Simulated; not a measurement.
**MgI2: convergence and level of theory in optics**

Settings are changed, step by step, from a base run on MgI2.

Main program and level: unnamed code; DFT, PBE, plane-wave PAW, default files, scalar-relativistic, independent-particle optical response without local fields.

In doubt: masses and optical values from hybrid runs of this build are listed as unsure, which bears on optical spectra.

## (1) Set-up

The cell holds 3 atoms: 2 I and 1 Mg. Cell: a = 4.140 Å, b = 4.140 Å, c = 30.680 Å, α = 90.0°, β = 90.0°, γ = 120.0°. It derives from MgI2. One layer cut from layered MgI2. Vacuum lies along c. The height across the vacuum is the one that the program set for its solve, not the one typed.

Coordinates:

```cif
data_structure
_symmetry_space_group_name_H-M 'P 1'
_symmetry_Int_Tables_number 1
_cell_length_a 4.1400
_cell_length_b 4.1400
_cell_length_c 30.6800
_cell_angle_alpha 90.000
_cell_angle_beta 90.000
_cell_angle_gamma 120.000
_cell_volume 455.39
loop_
_atom_site_label
_atom_site_type_symbol
_atom_site_fract_x
_atom_site_fract_y
_atom_site_fract_z
_atom_site_occupancy
I1 I 0.00000 0.00000 0.37288 1
I2 I 0.66667 0.33333 0.26076 1
Mg3 Mg 0.33333 0.66667 0.31682 1
```

## (2) Relaxation

Spectra hang on bond lengths, so the cell is first brought to its minimum.

This step: DFT, PBE, plane-wave PAW, default files, scalar-relativistic, relaxation.

input.yaml

```yaml
crystal:
  lattice:
    - [4.14, 0.0, 0.0]
    - [-2.07, 3.58534517, 0.0]
    - [0.0, 0.0, 19.44]
  atoms:
    - { symbol: I, position: [0.0, 0.0, 0.58847737] }
    - { symbol: I, position: [0.66666667, 0.33333333, 0.41152263] }
    - { symbol: Mg, position: [0.33333333, 0.66666667, 0.5] }
  periodic: [true, true, false]
kpoints:
  mp_grid: { grid: [8, 8, 1] }
scf:
  occupations: { method: fermi_dirac, width: 0.05 }
hamiltonian:
  xc: pbe
  pseudopotentials: { kind: paw }
output:
  forces: true
  stress: true
relax:
  f_tol: 0.02
  max_steps: 50
  cell: {}
```

Run with:

```
> dft run input.yaml --threads 4 --pin off --max-ram 8192MiB --backend cpu --events-out ev --progress --plain --runs-dir out
```

Numbers of over 12 decimals in the logs are rounded to 6 here.

What it wrote:

```text
[...]
F+E_penalty+E_count = -16952.81553271 eV   max|allowed force component| = 1.106e-3 eV/Å   (the final SCF, on the basis selected at the relaxed cell)
  cell:  # Å, volume = 468.7094 Å³
    - [4.200092, 0, 0]
    - [-2.100046, 3.637387, 0]
    - [0, 0, 30.680000]
  atoms:
    - { symbol: I, position: [-1.3740241915386052e-18, 0, 0.371435] }
    - { symbol: I, position: [0.666667, 0.333333, 0.262202] }
    - { symbol: Mg, position: [0.333333, 0.666667, 0.316819] }
[key lines of the parts left out:]
SCF converged after 7 iterations
Free energy (F): -16952.815533 eV
Fermi energy:    -4.618861 eV
P = ½ c Tr σ = 0.0446 N/m
```

Run time: 7.8 s. Hardware: 4 threads of Arm Neoverse V2, shared host; peak memory 0.76 GiB; 28 s of CPU time.

With the open boundary the program solves in a cell lengthened to 30.7 Å along the normal; volumes below are of that cell.

Step by step:

| step | energy less that of the first step (eV) | largest force component (eV/Å) | volume (Å³) |
| --- | --- | --- | --- |
| 1 | 0.0000 | 0.1154 | 455.39 |
| 2 | -0.0075 | 0.1176 | 464.48 |
| 3 | -0.0102 | 0.0377 | 464.99 |
| 4 | -0.0114 | 0.0011 | 468.71 |
| 5* | -0.0116 | 0.0011 | 468.71 |

Relaxation steps marked * repeat the geometry before them on a plane-wave basis chosen anew for their cell, so energy and pressure can jump there.

The run keeps the 12 symmetry operations that it works with, so distortions that break them were not tested.

| cell as run | before | after | change |
| --- | --- | --- | --- |
| a (Å) | 4.140 | 4.200 | +1.5 % |
| b (Å) | 4.140 | 4.200 | +1.5 % |

The atoms that moved most (Å, along periodic axes as changes of fractional coordinates times the final cell, across vacuum about the mean position):

| atom | dx | dy | dz | length |
| --- | --- | --- | --- | --- |
| I1 | 0.000 | 0.000 | -0.044 | 0.044 |
| I2 | 0.000 | 0.000 | 0.044 | 0.044 |

Final coordinates:

```
I Mg
1.0
     4.20009    0.00000    0.00000
    -2.10005    3.63739    0.00000
     0.00000    0.00000   30.68000
I Mg
2 1
Direct
  0.00000 0.00000 0.37144
  0.66667 0.33333 0.26220
  0.33333 0.66667 0.31682
```

The relaxation ends with a largest force component of 0.0011 eV/Å.

## (3) Spectrum

The spectrum is a sum over vertical transitions between filled and empty bands at the fixed density, so many empty bands are needed.

This step: DFT, PBE, plane-wave PAW, default files, scalar-relativistic, independent-particle optical response without local fields.

input.yaml

```yaml
crystal:
  lattice:
    - [4.2000923368, 0.0, 0.0]
    - [-2.1000461684, 3.6373866619, 0.0]
    - [0.0, 0.0, 18.35]
  atoms:
    - { symbol: I, position: [0.0, 0.0, 0.5913148473] }
    - { symbol: I, position: [0.6666666667, 0.3333333333, 0.4086851527] }
    - { symbol: Mg, position: [0.3333333333, 0.6666666667, 0.5] }
kpoints:
  mp_grid: { grid: [7, 7, 1] }
scf:
  occupations: { method: fixed }
hamiltonian:
  xc: pbe
  pseudopotentials: { kind: paw }
output:
  optics:
    e_range: [0, 12]
    de: 0.05
    sigma: 0.05
    nscf_kmesh: { grid: [15, 15, 1] }
    bands: { spectra_wanted_up_to: 12 }
```

What it wrote:

```text
[...]
Crystal: 3 atoms, lattice volume = 280.340 Å³
Basis set: ecut = 420 eV, 5407 PW (Γ)
Bands: 27, of which v1, the nominal top of the filled ones, is band 22 counted from 1 (21 counted from 0)
[...]
k-points: 8 of 49
[...]
SCF 1 converged in 9 iterations: F = -16952.815384 eV  dr2 = 3.62e-12
[...]
SCF converged after 9 iterations
Free energy (F): -16952.815384 eV
[...]
Fermi energy:    -2.351766 eV
[...]
(head of the table of spectra)
# eps_inf(xx yy zz) = 2.450763 2.450763 2.270100
# eps_inf_bands = all
# eps_inf_summed_bands(xx yy zz) = 2.415954 2.415954 2.235619
# eps_inf_completed(xx yy zz) = 2.450763 2.450763 2.270100
# k_sum = mesh_cells
# eps2_relative_error = 0.0017
# eps_inf_relative_error = 0.0039
# f_sum_n_eff(xx yy zz) = 17.578482 17.578482 17.597291 of n_electrons = 44.000000
# f_sum_n_eff_momentum_only(xx yy zz) = 13.796413 13.796413 13.773624
# n_bands = 58
# n_bands_set_by = photon_energy
# valid_up_to_ev = 16.554721
# evaluated_top_ev = 93.600000
# all_electron_strengths = true
# band_completion = completed
# lanczos_steps = 9
# wanted_up_to_ev = 12.000000
# change_inside_cells = 0.0005 (estimated)
```

The job ended after 28 s (4 threads; peak memory 1.1 GiB; 1.8 min of CPU time).

Numbers from this step:

* static polarisability along x: 2.118 Å
* onset (0.5 % absorbance, or the direct gap if higher): 3.996 eV
* strongest absorbance peak: 7.306 eV
* peak absorbance: 22.81 %
* least direct gap on the mesh: 3.996 eV
* bands summed: 58
* spectra valid up to: 16.55 eV
* program's estimate of the k-sum error in Im epsilon: 0.17 %
* electrons in the f-sum: 17.58

The absorbance of the free sheet, E ∥ x or y has structure finer than the step of the table below, so its rows give means over 0.25 eV, whole bins alone (the curve runs from 0 to 12 eV). Peaks (eV: height): 5.300: 17.9, 5.900: 21.2, 6.450: 17.7, 7.300: 22.8, 8.000: 18.2.

Table of absorbance of the free sheet, E ∥ x or y by photon energy; means over each step:

| photon energy (eV) | absorbance of the free sheet, E ∥ x or y (%) |
| --- | --- |
| 3.75 | 5.0e-4 |
| 4.00 | 1.44 |
| 4.25 | 2.68 |
| 4.50 | 3.05 |
| 4.75 | 6.45 |
| 5.00 | 12.1 |
| 5.25 | 15.5 |
| 5.50 | 9.83 |
| 5.75 | 13.4 |
| 6.00 | 18.0 |
| 6.25 | 13.9 |
| 6.50 | 16.4 |
| 6.75 | 15.6 |
| 7.00 | 17.2 |
| 7.25 | 21.3 |
| 7.50 | 15.9 |
| 7.75 | 14.6 |
| 8.00 | 17.0 |
| 8.25 | 13.9 |
| 8.50 | 11.3 |
| 8.75 | 9.24 |
| 9.00 | 7.30 |
| 9.25 | 5.85 |
| 9.50 | 6.19 |
| 9.75 | 6.74 |
| 10.00 | 6.87 |
| 10.25 | 7.01 |
| 10.50 | 6.45 |
| 10.75 | 6.89 |
| 11.00 | 5.19 |
| 11.25 | 4.69 |
| 11.50 | 4.10 |
| 11.75 | 3.63 |

## (4) PBE on a coarse mesh, 6×6×1

To tell the functional's effect from that of the sum over k, the base functional is repeated as a sum at the points of a coarse mesh.

input.yaml, the sections that differ from step 3:

```yaml
kpoints:
  mp_grid: { grid: [4, 4, 1] }
scf:
  occupations: { method: fixed }
  n_extra_bands: 16
output:
  optics:
    e_range: [0, 12]
    de: 0.05
    sigma: 0.15
    nscf_kmesh: { grid: [6, 6, 1] }
    kdotp_interpolation: "off"
    bands: scf
# crystal, hamiltonian: as in step 3
```

What it wrote:

```text
[...]
Crystal: 3 atoms, lattice volume = 280.340 Å³
Basis set: ecut = 420 eV, 5407 PW (Γ)
Bands: 38, of which v1, the nominal top of the filled ones, is band 22 counted from 1 (21 counted from 0)
[...]
k-points: 4 of 16
[...]
SCF 1 converged in 11 iterations: F = -16952.794117 eV  dr2 = 4.10e-13
[...]
SCF converged after 11 iterations
Free energy (F): -16952.794117 eV
[...]
Fermi energy:    -2.344898 eV
[...]
(head of the table of spectra)
# eps_inf(xx yy zz) = 2.393682 2.393682 2.186222
# eps_inf_bands = summed_by_request
# eps_inf_summed_bands(xx yy zz) = 2.393682 2.393682 2.186222
# k_sum = mesh_points (output.optics.kdotp_interpolation: off)
# eps_inf_relative_error = 0.0235
# f_sum_n_eff(xx yy zz) = 14.415848 14.415848 14.180419 of n_electrons = 44.000000
# f_sum_n_eff_momentum_only(xx yy zz) = 12.248488 12.248488 12.004872
# n_bands = 38
# valid_up_to_ev = 10.574815
# loss_band_truncation_warned_of = loss_summed_bands_xx loss_summed_bands_yy loss_summed_bands_zz
# evaluated_top_ev = 88.200000
# all_electron_strengths = true
```

The job ended after 2.6 s (4 threads; peak memory 0.48 GiB; 8.1 s of CPU time).

This step gave:

* static polarisability along x: 2.035 Å
* least direct gap on the mesh: 3.992 eV
* bands summed: 38
* spectra valid up to: 10.57 eV
* electrons in the f-sum: 14.42

The sum runs over mesh points 0.29 Å⁻¹ apart with no interpolation, so peaks are partly noise of the mesh and static values carry its error.

The runs together. The absorbance of the free sheet by photon energy; read off at these points:

| photon energy (eV) | base run (%) | PBE on a coarse mesh, 6×6×1 (%) |
| --- | --- | --- |
| 3.500 | 0 | 8.6e-5 |
| 3.750 | 0 | 0.322 |
| 4.000 | 1.58 | 4.47 |
| 4.250 | 2.57 | 0.287 |
| 4.500 | 3.06 | 1.07 |
| 4.750 | 5.62 | 10.7 |
| 5.000 | 12.3 | 16.1 |
| 5.250 | 17.8 | 11.8 |
| 5.300 | 17.9 | 8.69 |
| 5.500 | 8.77 | 9.58 |
| 5.750 | 12.0 | 14.0 |
| 5.900 | 21.2 | 22.2 |
| 5.950 | 20.0 | 22.5 |
| 6.000 | 17.8 | 21.2 |
| 6.250 | 13.0 | 8.05 |
| 6.450 | 17.7 | 11.2 |
| 6.500 | 16.0 | 11.5 |
| 6.750 | 14.7 | 16.7 |
| 7.000 | 17.8 | 16.7 |
| 7.250 | 21.5 | 22.6 |
| 7.300 | 22.8 | 23.6 |
| 7.500 | 15.2 | 17.1 |
| 7.750 | 13.7 | 14.0 |
| 8.000 | 18.2 | 22.1 |
| 8.250 | 14.2 | 13.1 |
| 8.500 | 11.4 | 10.2 |
| 8.750 | 9.38 | 10.4 |
| 9.000 | 7.18 | 5.50 |
| 9.250 | 5.70 | 5.81 |
| 9.500 | 5.92 | 7.10 |
| 9.750 | 6.83 | 6.78 |
| 10.000 | 6.93 | 5.22 |
| 10.250 | 6.77 | 4.58 |
| 10.500 | 6.06 | 5.82 |
| 10.750 | 6.67 | - |
| 11.000 | 4.77 | - |
| 11.250 | 4.89 | - |
| 11.500 | 4.09 | - |
| 11.750 | 3.77 | - |
| 12.000 | 3.52 | - |

The static polarisability goes from 2.12 to 2.04 Å and the least direct gap hardly moves (3.996 to 3.992 eV), in 9.1 % of the base run's time. The lines are 0.15 eV wide here and 0.05 eV there, which moves peaks by itself.

## (5) Hybrid HSE06

A hybrid functional mixes in exact exchange, which opens the gap towards quasiparticle values at a higher cost.

This step: DFT, HSE06, plane-wave PAW, default files, scalar-relativistic, independent-particle optical response without local fields.

input.yaml, as its differences from that of step 4:

```diff
@@ -15,3 +15,3 @@
 hamiltonian:
-  xc: pbe
+  xc: hse06
   pseudopotentials: { kind: paw }
@@ -23,3 +23,2 @@
     nscf_kmesh: { grid: [6, 6, 1] }
-    kdotp_interpolation: "off"
     bands: scf
```

What it wrote:

```text
[...]
Crystal: 3 atoms, lattice volume = 280.340 Å³
Basis set: ecut = 420 eV, 5407 PW (Γ)
Bands: 38, of which v1, the nominal top of the filled ones, is band 22 counted from 1 (21 counted from 0)
[...]
k-points: 4 of 16
[...]
SCF 4 converged in 3 iterations: F = -16962.693262 eV  dr2 = 2.04e-12
[...]
Free energy (F): -16962.693262 eV
[...]
Fermi energy:    -3.019301 eV
[...]
(head of the table of spectra)
# eps_inf(xx yy zz) = 2.109983 2.109983 1.972714
# eps_inf_bands = summed_by_request
# eps_inf_summed_bands(xx yy zz) = 2.109983 2.109983 1.972714
# k_sum = mesh_points (a hybrid's exchange is known at the k-points alone)
# f_sum_n_eff(xx yy zz) = 15.644734 15.644734 15.399421 of n_electrons = 44.000000
# f_sum_n_eff_momentum_only(xx yy zz) = 10.683769 10.683769 10.491312
# n_bands = 38
# valid_up_to_ev = 8.913600
[...]
# evaluated_top_ev = 94.150000
# all_electron_strengths = true
```

Elapsed: 5.9 min, on 4 threads; peak memory 2 GiB.

Numbers from this step:

| Quantity | Value |
| --- | --- |
| static polarisability along x | 1.621 Å |
| least direct gap on the mesh | 5.014 eV |
| spectra valid up to | 8.914 eV |
| electrons in the f-sum | 15.64 |

The sum runs over mesh points 0.29 Å⁻¹ apart with no interpolation, so peaks are partly noise of the mesh and static values carry its error.

The runs together. Absorbance of the free sheet against photon energy; read off at these points:

| photon energy (eV) | yardstick (%) | hybrid HSE06 (%) |
| --- | --- | --- |
| 3.500 | 8.6e-5 | 0 |
| 3.750 | 0.322 | 0 |
| 4.000 | 4.47 | 0 |
| 4.250 | 0.287 | 0 |
| 4.500 | 1.07 | 3.2e-5 |
| 4.750 | 10.7 | 0.194 |
| 5.000 | 16.1 | 4.34 |
| 5.100 | 18.6 | 3.27 |
| 5.250 | 11.8 | 0.436 |
| 5.500 | 9.58 | 0.468 |
| 5.750 | 14.0 | 9.62 |
| 5.950 | 22.5 | 11.1 |
| 6.000 | 21.2 | 13.4 |
| 6.250 | 8.05 | 16.4 |
| 6.500 | 11.5 | 9.55 |
| 6.750 | 16.7 | 14.3 |
| 6.900 | 18.0 | 19.2 |
| 7.000 | 16.7 | 20.0 |
| 7.250 | 22.6 | 11.0 |
| 7.300 | 23.6 | 9.40 |
| 7.500 | 17.1 | 13.6 |
| 7.750 | 14.0 | 13.3 |
| 8.000 | 22.1 | 18.6 |
| 8.250 | 13.1 | 24.4 |
| 8.350 | 10.6 | 26.3 |
| 8.500 | 10.2 | 19.2 |
| 8.750 | 10.4 | 12.5 |
| 9.000 | 5.50 | - |
| 9.250 | 5.81 | - |
| 9.500 | 7.10 | - |
| 9.750 | 6.78 | - |
| 10.000 | 5.22 | - |
| 10.250 | 4.58 | - |
| 10.500 | 5.82 | - |

Against “PBE on a coarse mesh, 6×6×1”: The static polarisability goes from 2.04 to 1.62 Å and the least direct gap goes from 3.99 to 5.01 eV, at 137 times that run's time.

## (6) Spin-orbit coupling

Spin-orbit coupling splits p, d and f bands, most on heavy atoms, and doubles the states to solve for.

This step: DFT, PBE, plane-wave PAW, default files, with spin-orbit coupling, independent-particle optical response without local fields.

input.yaml

```yaml
crystal:
  lattice:
    - [4.2000923368, 0.0, 0.0]
    - [-2.1000461684, 3.6373866619, 0.0]
    - [0.0, 0.0, 18.35]
  atoms:
    - { symbol: I, position: [0.0, 0.0, 0.5913148473] }
    - { symbol: I, position: [0.6666666667, 0.3333333333, 0.4086851527] }
    - { symbol: Mg, position: [0.3333333333, 0.6666666667, 0.5] }
kpoints:
  mp_grid: { grid: [7, 7, 1] }
scf:
  occupations: { method: fixed }
hamiltonian:
  xc: pbe
  pseudopotentials: { kind: paw_fr }
magnetization:
  noncollinear: true
  spin_orbit: true
output:
  optics:
    e_range: [0, 12]
    de: 0.05
    sigma: 0.05
    nscf_kmesh: { grid: [15, 15, 1] }
    bands: { spectra_wanted_up_to: 12 }
```

What it wrote:

```text
[...]
Crystal: 3 atoms, lattice volume = 280.340 Å³
Basis set: ecut = 420 eV, 5407 PW (Γ)
Bands: 54, of which v1, the nominal top of the filled ones, is band 44 counted from 1 (43 counted from 0)
[...]
k-points: 8 of 49
[...]
SCF 1 converged in 10 iterations: F = -16958.927536 eV  dr2 = 5.49e-12
[...]
SCF converged after 10 iterations
Magnetization: |M| = 0.0000 μB,  M = (+0.0000, +0.0000, +0.0000) μB
[...]
Free energy (F): -16958.927536 eV
[...]
Fermi energy:    -1.994394 eV
[...]
(head of the table of spectra)
# eps_inf(xx yy zz) = 2.464953 2.464953 2.276182
# eps_inf_bands = all
# eps_inf_summed_bands(xx yy zz) = 2.430532 2.430532 2.242018
# eps_inf_completed(xx yy zz) = 2.464953 2.464953 2.276182
# k_sum = mesh_cells
# eps2_relative_error = 0.0014
# eps_inf_relative_error = 0.0038
# f_sum_n_eff(xx yy zz) = 17.625780 17.625780 17.642804 of n_electrons = 44.000000
# f_sum_n_eff_momentum_only(xx yy zz) = 13.796858 13.796858 13.773679
# n_bands = 117
# n_bands_set_by = photon_energy
# valid_up_to_ev = 16.953687
# evaluated_top_ev = 93.700000
# all_electron_strengths = true
# band_completion = completed
# lanczos_steps = 9
# wanted_up_to_ev = 12.000000
# change_inside_cells = 0.0004 (estimated)
```

It took 5.2 min on 4 threads; peak memory 2.5 GiB; 19 min of CPU time.

This step gave:

* static polarisability along x: 2.139 Å
* onset (0.5 % absorbance, or the direct gap if higher): 3.649 eV
* strongest absorbance peak: 6.996 eV
* peak absorbance: 21.55 %
* least direct gap on the mesh: 3.649 eV
* bands summed: 117
* spectra valid up to: 16.95 eV
* program's estimate of the k-sum error in Im epsilon: 0.14 %
* electrons in the f-sum: 17.63

The absorbance of the free sheet has structure finer than the step of the table below, so its rows give means over 0.5 eV, whole bins alone (the curve runs from 0 to 12 eV). Peaks (eV: height): base run 5.30: 17.9, 5.90: 21.2, 6.45: 17.7, 7.30: 22.8, 8.00: 18.2; spin-orbit coupling 5.20: 14.0, 5.65: 18.6, 6.20: 15.5, 7.00: 21.5, 7.50: 20.4.

The runs together. Absorbance of the free sheet against photon energy; means over each step:

| photon energy (eV) | base run (%) | spin-orbit coupling (%) |
| --- | --- | --- |
| 3.0 | 0 | 0 |
| 3.5 | 0 | 0.279 |
| 4.0 | 1.38 | 1.90 |
| 4.5 | 3.17 | 5.07 |
| 5.0 | 12.1 | 11.1 |
| 5.5 | 11.6 | 13.5 |
| 6.0 | 16.4 | 13.7 |
| 6.5 | 15.7 | 15.4 |
| 7.0 | 17.6 | 18.0 |
| 7.5 | 16.9 | 16.9 |
| 8.0 | 15.9 | 13.9 |
| 8.5 | 11.5 | 11.2 |
| 9.0 | 7.37 | 8.08 |
| 9.5 | 6.28 | 6.80 |
| 10.0 | 6.97 | 7.40 |
| 10.5 | 6.59 | 6.28 |
| 11.0 | 5.46 | 5.30 |
| 11.5 | 4.13 | 4.53 |

The static polarisability goes from 2.12 to 2.14 Å, the least direct gap goes from 4.00 to 3.65 eV, the onset goes from 4.00 to 3.65 eV and the strongest peak goes from 7.31 to 7.00 eV, at 11 times the base run's time.

(Part 1 of 2 ends here.)

[Logs are printed without paths, hosts, clocks, repeated set-up lines and the standing remarks that a program may print on its own settings, such as how far it seeks lower states.]

[Hosts, paths, dates, database ids (printed as entryN), source tags and the programs' standing remarks are cut or masked in the printed files.]
